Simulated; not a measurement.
# Preparing LaNbO4 (I4_1/a) as a host crystal

Before any defect goes in: LaNbO4 (I4_1/a) at rest, and how it screens a charge.

Calculated with an electronic-structure code; plane-wave PAW DFT, LDA; relaxation of the host's cell and atoms, in the first sound run; inputs show where later runs differ.

### 1. The structure

The structure is tetragonal, space group I4_1/a (No. 88). Conventional cell: a = 5.420 Å, b = 5.420 Å, c = 11.606 Å, α = 90.00°, β = 90.00°, γ = 90.00°. La has 8 O at 2.50 to 2.51 Å nearest. Nb has 4 O at 1.89 Å nearest. Nearest to O lie 1 Nb at 1.89 Å and 2 La at 2.50 to 2.51 Å. Farther neighbours and most contacts between anions are not listed.

### 2. Host cell relaxation

Cell and atoms are relaxed together, until forces and stress fall under their thresholds.

Contents of cell/input.yaml:

```yaml
crystal:
  lattice:
    - [-2.7101545, 2.7101545, 5.802917]
    - [2.7101545, -2.7101545, 5.802917]
    - [2.7101545, 2.7101545, -5.802917]
  atoms:
    - { symbol: La, position: [0.0, 0.0, 0.0] }
    - { symbol: La, position: [0.75, 0.25, 0.5] }
    - { symbol: Nb, position: [0.5, 0.5, 0.0] }
    - { symbol: Nb, position: [0.25, 0.75, 0.5] }
    - { symbol: O, position: [0.65626226, 0.57728099, 0.4086659] }
    - { symbol: O, position: [0.32728099, 0.41861509, 0.42101873] }
    - { symbol: O, position: [0.99759636, 0.90626226, 0.57898127] }
    - { symbol: O, position: [0.16861509, 0.24759636, 0.5913341] }
    - { symbol: O, position: [0.58138491, 0.00240364, 0.9086659] }
    - { symbol: O, position: [0.75240364, 0.34373774, 0.92101873] }
    - { symbol: O, position: [0.42271901, 0.83138491, 0.07898127] }
    - { symbol: O, position: [0.09373774, 0.67271901, 0.0913341] }
basis:
  ecutwfc: 420
  xc_grid: 2
hamiltonian:
  xc: lda
kpoints:
  mp_grid: { grid: [7, 7, 7] }
scf:
  occupations: { method: fixed }
  max_iter: 100
relax:
  f_tol: 0.005
  max_steps: 60
  cell: {}
output:
  forces: true
  stress: true
checkpoint:
  write: "../cell.run"
  compress: false
  write_wavefunctions: false
  write_every: 100000
```

Launch:

```console
> dft run input.yaml --threads 4 --pin off --max-ram 7536MiB --backend cpu --events-out ev --progress --plain --runs-dir out
```

Numbers of over 12 decimals in the logs are rounded to 6 here.

What it wrote:

```text
[... repeated set-up lines and file paths are left out, and long positions are rounded to six places ...]
Engine: dft, x86_64-unknown-linux-gnu
Pseudopotentials: kind: paw
Pseudopotential: La, paw, valence charge 11, recommended cutoff 420 eV (normal), La.paw
Pseudopotential: Nb, paw, valence charge 13, recommended cutoff 420 eV (normal), Nb.paw
Pseudopotential: O, paw, valence charge 6, recommended cutoff 420 eV (normal), O.paw
Functional definition: SPW92
  exchange = slater_x
  correlation = pw_c
Crystal: 12 atoms, lattice volume = 170.488 Å³
Basis set: ecut = 420 eV, 3355 PW (Γ), exchange–correlation on 96×96×96 points (8 copies of the dense FFT grid, shifted against one another)
Bands: 60, of which v1, the nominal top of the filled ones, is band 48 counted from 1 (47 counted from 0)
Symmetry: 8 space group operations
Space group: I41/a (ITA 88), of the structure as read, at distance tolerance 5.5e-5 Å
k-points: 52 of 343
Non-local potential: La, projectors of the file, l = 0: 3, l = 1: 2, l = 2: 2, l = 3: 3
Non-local potential: Nb, projectors of the file, l = 0: 3, l = 1: 2, l = 2: 2, l = 3: 1
Non-local potential: O, projectors of the file, l = 0: 2, l = 1: 2, l = 2: 1
PAW form: soft (Blöchl's): semilocal exchange-correlation on the pseudo side does not see the compensation charge
PAW frozen core: La, regenerated for the run's functional, and the local potential with it (the file was generated under x = pbe(κ = 0.804, μ = 0.219515), c = pbe(β = 0.066725))
PAW frozen core: Nb, regenerated for the run's functional, and the local potential with it (the file was generated under x = pbe(κ = 0.804, μ = 0.219515), c = pbe(β = 0.066725))
PAW frozen core: O, regenerated for the run's functional, and the local potential with it (the file was generated under x = pbe(κ = 0.804, μ = 0.219515), c = pbe(β = 0.066725))
PAW one-centre angular grid: La, 590 points (default); XC on 64 Gauss nodes
PAW one-centre angular grid: Nb, 590 points (default); XC on 64 Gauss nodes
PAW one-centre angular grid: O, 110 points (default); XC on 64 Gauss nodes
Initial density: superposition of atomic densities (neutral atoms: chi_scale 0, normalization atom), corrected by the library's trained network
Initial wavefunctions: pseudopotential atomic-orbital guess
Functional: x = slater, c = lda
SCF iter   1: F=—  HF=-25497.672649 eV  |F-HF|=—  |Δ(HF+E_count)|=         —  Δρ=1.78e-2  dr2=5.21e-1  ethr=1.77e-3  ⟨swp⟩=4.8  Hψ=10817  notcnv=0  defer=516
preconditioner: auto → Resta (q_TF=auto, 2.479 Å⁻¹)  ε∞=5.8  [insulator: Δε(μ)=3.736 eV  Ē_g=11.275 eV  n_scr=36 (ndim 8)  ℏωp=24.8 eV  f_vac=0.029  ε∞_Penn≈5.8]
SCF iter   2: F=—  HF=-25497.573912 eV  |F-HF|=—  |Δ(HF+E_count)|=   9.87e-2  Δρ=7.26e-3  dr2=6.70e-2  ethr=5.42e-4  ⟨swp⟩=2.8  Hψ=5689  notcnv=0  defer=509
SCF iter   3: F=—  HF=-25497.560900 eV  |F-HF|=—  |Δ(HF+E_count)|=   1.30e-2  Δρ=2.52e-3  dr2=7.18e-3  ethr=6.98e-5  ⟨swp⟩=3.0  Hψ=4140  notcnv=0  defer=312
automatic band count: iteration 3 solves 56 bands in place of 60: the levels show a gap, and the empty bands left out lie too high to hold charge; the band table lists the bands solved (type scf.n_extra_bands for more)
SCF iter   4: F=—  HF=-25497.559296 eV  |F-HF|=—  |Δ(HF+E_count)|=   1.60e-3  Δρ=4.35e-4  dr2=3.75e-4  ethr=7.47e-6  ⟨swp⟩=3.6  Hψ=4237  notcnv=0  defer=312
SCF iter   5: F=—  HF=-25497.559254 eV  |F-HF|=—  |Δ(HF+E_count)|=   4.21e-5  Δρ=9.10e-5  dr2=1.77e-5  ethr=3.90e-7  ⟨swp⟩=2.5  Hψ=5394  notcnv=0  defer=312
SCF iter   6: F=—  HF=-25497.559081 eV  |F-HF|=—  |Δ(HF+E_count)|=   1.73e-4  Δρ=1.65e-5  dr2=5.41e-7  ethr=1.84e-8  ⟨swp⟩=2.6  Hψ=5343  notcnv=0  defer=300
SCF iter   7: F=-25497.559082 eV  HF=-25497.559082 eV  |F-HF|=1.30e-8  |Δ(HF+E_count)|=   1.89e-7  Δρ=4.35e-6  dr2=3.61e-8  ethr=1.04e-10  ⟨swp⟩=4.3  Hψ=10860  notcnv=0
SCF 1 converged in 7 iterations: F = -25497.559082 eV  dr2 = 3.61e-8
  greatest PAW one-centre occupation: 0.997 electrons in one spin orbital (limit 2), on the Nb atom at site 3 (counted from 0), in its partial waves of l = 0
relax step   1: F+E_penalty+E_count = -25497.55908154 eV  Δ(F+E_penalty+E_count) = +0.000e0 eV  max|allowed force component| = 5.082e-1 eV/Å  Δτ_max = 0.0000 Å  P = -9.730 GPa  Ω = 170.488 Å³  (7 SCF iters, dr2 threshold 1.00e-7 eV, accepted)
[... the SCF cycles and remarks between the steps are left out from here to the last step ...]
relax step   2: F+E_penalty+E_count = -25497.57369330 eV  Δ(F+E_penalty+E_count) = -1.461e-2 eV  max|allowed force component| = 5.311e-1 eV/Å  Δτ_max = 0.0467 Å  P = +10.421 GPa  Ω = 151.115 Å³  energy of the carried Pulay correction = +9.704e-2 eV  (7 SCF iters, dr2 threshold 1.20e-6 eV, rejected (line search))
relax step   3: F+E_penalty+E_count = -25497.87582317 eV  Δ(F+E_penalty+E_count) = -3.167e-1 eV  max|allowed force component| = 6.356e-2 eV/Å  Δτ_max = 0.0302 Å  P = -1.668 GPa  Ω = 162.380 Å³  energy of the carried Pulay correction = +3.923e-2 eV  (9 SCF iters, accepted)
relax step   4: F+E_penalty+E_count = -25497.89034103 eV  Δ(F+E_penalty+E_count) = -1.452e-2 eV  max|allowed force component| = 1.128e-2 eV/Å  Δτ_max = 0.0033 Å  P = +0.165 GPa  Ω = 160.862 Å³  energy of the carried Pulay correction = +4.679e-2 eV  (5 SCF iters, dr2 threshold 1.20e-6 eV, accepted)
relax step   5: F+E_penalty+E_count = -25497.88977891 eV  Δ(F+E_penalty+E_count) = +5.621e-4 eV  max|allowed force component| = 2.903e-3 eV/Å  Δτ_max = 0.0015 Å  P = +0.027 GPa  Ω = 161.025 Å³  energy of the carried Pulay correction = +4.598e-2 eV  (5 SCF iters, dr2 threshold 1.45e-7 eV, accepted)
relax step   6: F+E_penalty+E_count = -25497.88964341 eV  Δ(F+E_penalty+E_count) = +1.355e-4 eV  max|allowed force component| = 1.242e-3 eV/Å  Δτ_max = 0.0004 Å  P = -0.007 GPa  Ω = 161.058 Å³  energy of the carried Pulay correction = +4.581e-2 eV  (4 SCF iters, dr2 threshold 2.40e-8 eV, accepted)
relax step   7: F+E_penalty+E_count = -25497.85589195 eV  Δ(F+E_penalty+E_count) = +3.375e-2 eV  max|allowed force component| = 1.549e-3 eV/Å  Δτ_max = 0.0000 Å  P = -0.390 GPa  Ω = 161.058 Å³  stress off target by 4.17e-1 GPa  SCF on the basis re-selected at this cell (its energy is not comparable with the rows above)  (6 SCF iters)
relax step   8: F+E_penalty+E_count = -25497.85904112 eV  Δ(F+E_penalty+E_count) = -3.149e-3 eV  max|allowed force component| = 3.518e-3 eV/Å  Δτ_max = 0.0052 Å  P = +0.005 GPa  Ω = 160.530 Å³  energy of the carried Pulay correction = +2.564e-3 eV  (5 SCF iters, dr2 threshold 4.35e-7 eV, accepted)
iter 1 solved again at ethr=1.09e-7 eV; its pass at ethr=3.10e-3 eV (dr2=1.05e-4 eV) is discarded
SCF iter   1: F=—  HF=-25497.856556 eV  |F-HF|=—  |Δ(HF+E_count)|=         —  Δρ=3.30e-5  dr2=4.25e-7  ethr=1.09e-7  ⟨swp⟩=3.7  Hψ=18877  notcnv=0  defer=520
SCF iter   2: F=—  HF=-25497.856643 eV  |F-HF|=—  |Δ(HF+E_count)|=   8.69e-5  Δρ=1.63e-5  dr2=1.70e-7  ethr=4.43e-10  ⟨swp⟩=2.0  Hψ=5136  notcnv=0  defer=520
SCF iter   3: F=—  HF=-25497.856643 eV  |F-HF|=—  |Δ(HF+E_count)|=   2.74e-8  Δρ=7.08e-6  dr2=7.17e-8  ethr=1.78e-10  ⟨swp⟩=2.0  Hψ=3926  notcnv=0  defer=520
SCF iter   4: F=—  HF=-25497.856643 eV  |F-HF|=—  |Δ(HF+E_count)|=   8.17e-9  Δρ=1.65e-6  dr2=6.10e-9  ethr=7.47e-11  ⟨swp⟩=2.0  Hψ=3950  notcnv=0  defer=520
SCF iter   5: F=—  HF=-25497.856643 eV  |F-HF|=—  |Δ(HF+E_count)|=  8.51e-10  Δρ=4.93e-7  dr2=3.28e-10  ethr=6.35e-12  ⟨swp⟩=2.3  Hψ=4497  notcnv=0  defer=520
SCF iter   6: F=-25497.856643 eV  HF=-25497.856643 eV  |F-HF|=0.00e0  |Δ(HF+E_count)|=  5.09e-11  Δρ=5.09e-8  dr2=3.56e-12  ethr=1.00e-12  ⟨swp⟩=4.0  Hψ=10809  notcnv=0
SCF 9 converged in 6 iterations: F = -25497.856643 eV  dr2 = 3.56e-12
relax step   9: F+E_penalty+E_count = -25497.85664307 eV  Δ(F+E_penalty+E_count) = +2.398e-3 eV  max|allowed force component| = 3.523e-3 eV/Å  Δτ_max = 0.0000 Å  P = -0.010 GPa  Ω = 160.530 Å³  stress off target by 2.87e-2 GPa  SCF on the basis re-selected at this cell (its energy is not comparable with the rows above)  (6 SCF iters)
basis re-selected at this cell: Δ(F+E_penalty+E_count) = +2.398e-3 eV, ΔP = -0.015 GPa vs the last step (what re-selecting the basis moved, of the pressure what is left beyond the Pulay correction that the steps carried, after the strain that the cell walked [...]
SCF converged after 6 iterations
Free energy (F): -25497.856643 eV
Harris-Foulkes:  -25497.856643 eV  (|F-HF|=0.00e0)
Internal energy: -25497.856643 eV  (E = F + TS)
E sigma→0 (E₀):  -25497.856643 eV
Fermi energy:    9.037853 eV
--- Per-component energies (eV) ---
  E_band       = -331.687899
  E_kinetic    = 2575.346339
  E_local      = -5251.289787  (includes V_loc(G=0)·N_el)
  E_nonlocal   = 840.977070
  E_hartree    = 1811.872405
  E_xc         = -1209.046512
  E_vxc        = -1470.308407  (∫ρ·V_xc dr)
  E_paw        = -17594.452285  (= ΣΔE_a)
  E_vpaw       = -650.177902  (= ΣTr[D̂ρ^β])
  E_aug_tail   = 0.019985  (compensation charges beyond the density's cutoff)
  E_ewald      = -6673.556052
  E_core_change = 2.272193  (= ΣΔE_core)
  E_smearing   = -0.000000  (= −TS)
  E_closure    = -0.000000  (closes the sum)
  Σ components = -25497.856643   (vs F -25497.856643, Δ=0.00e0)
--- Forces (eV/Å), atoms counted from 1 ---
  atom   1  La    -0.00000000     0.00000000     0.00000000
  atom   2  La     0.00000000     0.00000000    -0.00000000
  atom   3  Nb     0.00000000     0.00000000     0.00000000
  atom   4  Nb     0.00000000    -0.00000000    -0.00000000
  atom   5  O     -0.00122304     0.00352297     0.00039060
  atom   6  O     -0.00352297    -0.00122304     0.00039060
  atom   7  O      0.00352297     0.00122304     0.00039060
  atom   8  O      0.00122304    -0.00352297     0.00039060
  atom   9  O     -0.00122304     0.00352297    -0.00039060
  atom  10  O     -0.00352297    -0.00122304    -0.00039060
  atom  11  O      0.00352297     0.00122304    -0.00039060
  atom  12  O      0.00122304    -0.00352297    -0.00039060
  max |Σ_I F_I| component: 1.30e-18 eV/Å
--- Stress (GPa, compression-positive) ---
       -0.001262       0.000000       0.000000
       -0.000000      -0.001262      -0.000000
        0.000000      -0.000000      -0.028685
  P = ⅓ Tr σ = -0.0104 GPa (-0.104 kbar)
--- Relaxed structure (7 steps of the walk, 6 accepted, 2 SCFs on fresh bases) ---
  F+E_penalty+E_count = -25497.85664307 eV   max|allowed force component| = 3.523e-3 eV/Å   (the final SCF, on the basis selected at the relaxed cell)
  cell:  # Å, volume = 160.5304 Å³
    - [-2.663413, 2.663413, 5.657443]
    - [2.663413, -2.663413, 5.657443]
    - [2.663413, 2.663413, -5.657443]
  atoms:
    - { symbol: La, position: [0, 0, 0] }
    - { symbol: La, position: [0.75, 0.25, 0.500000] }
    - { symbol: Nb, position: [0.5, 0.5, 0] }
    - { symbol: Nb, position: [0.25, 0.75, 0.500000] }
    - { symbol: O, position: [0.651575, 0.580347, 0.409439] }
    - { symbol: O, position: [0.330347, 0.420908, 0.428772] }
    - { symbol: O, position: [0.992136, 0.901575, 0.571228] }
    - { symbol: O, position: [0.170908, 0.242136, 0.590561] }
    - { symbol: O, position: [0.579092, 0.007864, 0.909439] }
    - { symbol: O, position: [0.757864, 0.348425, 0.928772] }
    - { symbol: O, position: [0.419653, 0.829092, 0.071228] }
    - { symbol: O, position: [0.098425, 0.669653, 0.090561] }
```

Wall time 70 s (4 threads of Intel Xeon Platinum 8259CL at 2.50GHz (Skylake/Cascade Lake), shared host); peak memory 1.1 GiB.

The steps of the relaxation:

| step | energy less that of the first step (eV) | largest force component (eV/Å) | pressure (GPa) | volume (Å³) |
| --- | --- | --- | --- | --- |
| 1 | 0.0000 | 0.5082 | -9.73 | 170.49 |
| 2 | -0.0146 | 0.5311 | 10.42 | 151.11 |
| 3 | -0.3167 | 0.0636 | -1.67 | 162.38 |
| 4 | -0.3313 | 0.0113 | 0.16 | 160.86 |
| 5 | -0.3307 | 0.0029 | 0.03 | 161.02 |
| 6 | -0.3306 | 0.0012 | -0.01 | 161.06 |
| 7 | -0.2968 | 0.0015 | -0.39 | 161.06 |
| 8 | -0.3000 | 0.0035 | 0.00 | 160.53 |
| 9* | -0.2976 | 0.0035 | -0.01 | 160.53 |

Relaxation steps marked * repeat the geometry before them on a plane-wave basis chosen anew for their cell, so energy and pressure can jump there. The log counts 2 steps on a newly chosen plane-wave basis, not all of them marked here; energy and pressure can jump at such steps. Relaxation step 2 was tried and not accepted.

Forces are held to the 8 operations that the run works with; a distortion that breaks them can't arise in this run.

| conventional cell, symmetrised | before | after | change |
| --- | --- | --- | --- |
| a (Å) | 5.420 | 5.327 | -1.7 % |
| b (Å) | 5.420 | 5.327 | -1.7 % |
| c (Å) | 11.606 | 11.315 | -2.5 % |
| volume (Å³/atom) | 14.21 | 13.38 | -5.8 % |

The atoms that moved most (Å, as changes of fractional coordinates times the final cell):

| atom | dx | dy | dz | length |
| --- | --- | --- | --- | --- |
| O7 | -0.019 | -0.023 | -0.014 | 0.032 |
| O8 | -0.023 | 0.019 | -0.014 | 0.032 |
| O5 | 0.023 | -0.019 | -0.014 | 0.032 |
| O10 | 0.019 | 0.023 | 0.014 | 0.032 |
| O12 | -0.023 | 0.019 | 0.014 | 0.032 |
| O6 | 0.019 | 0.023 | -0.014 | 0.032 |
| O11 | -0.019 | -0.023 | 0.014 | 0.032 |
| O9 | 0.023 | -0.019 | 0.014 | 0.032 |

This step gave:

| Item | Value |
| --- | --- |
| pressure | -0.01040 GPa |

The relaxation ends with a largest force component of 0.0035 eV/Å and a pressure of -0.01 GPa.

(Part 1 of 4 ends here.)

[Logs are printed without paths, hosts, clocks, repeated set-up lines and the standing remarks that a program may print on its own settings, such as how far it seeks lower states.]

[Hosts, paths, dates, database ids (printed as entryN), source tags and the programs' standing remarks are cut or masked in the printed files.]

[Runs of the host that timed out are not shown.]

[For some hosts the program warned that the k-mesh of the response run may be too coarse for force constants and the static dielectric constant; such warnings are not always shown.]
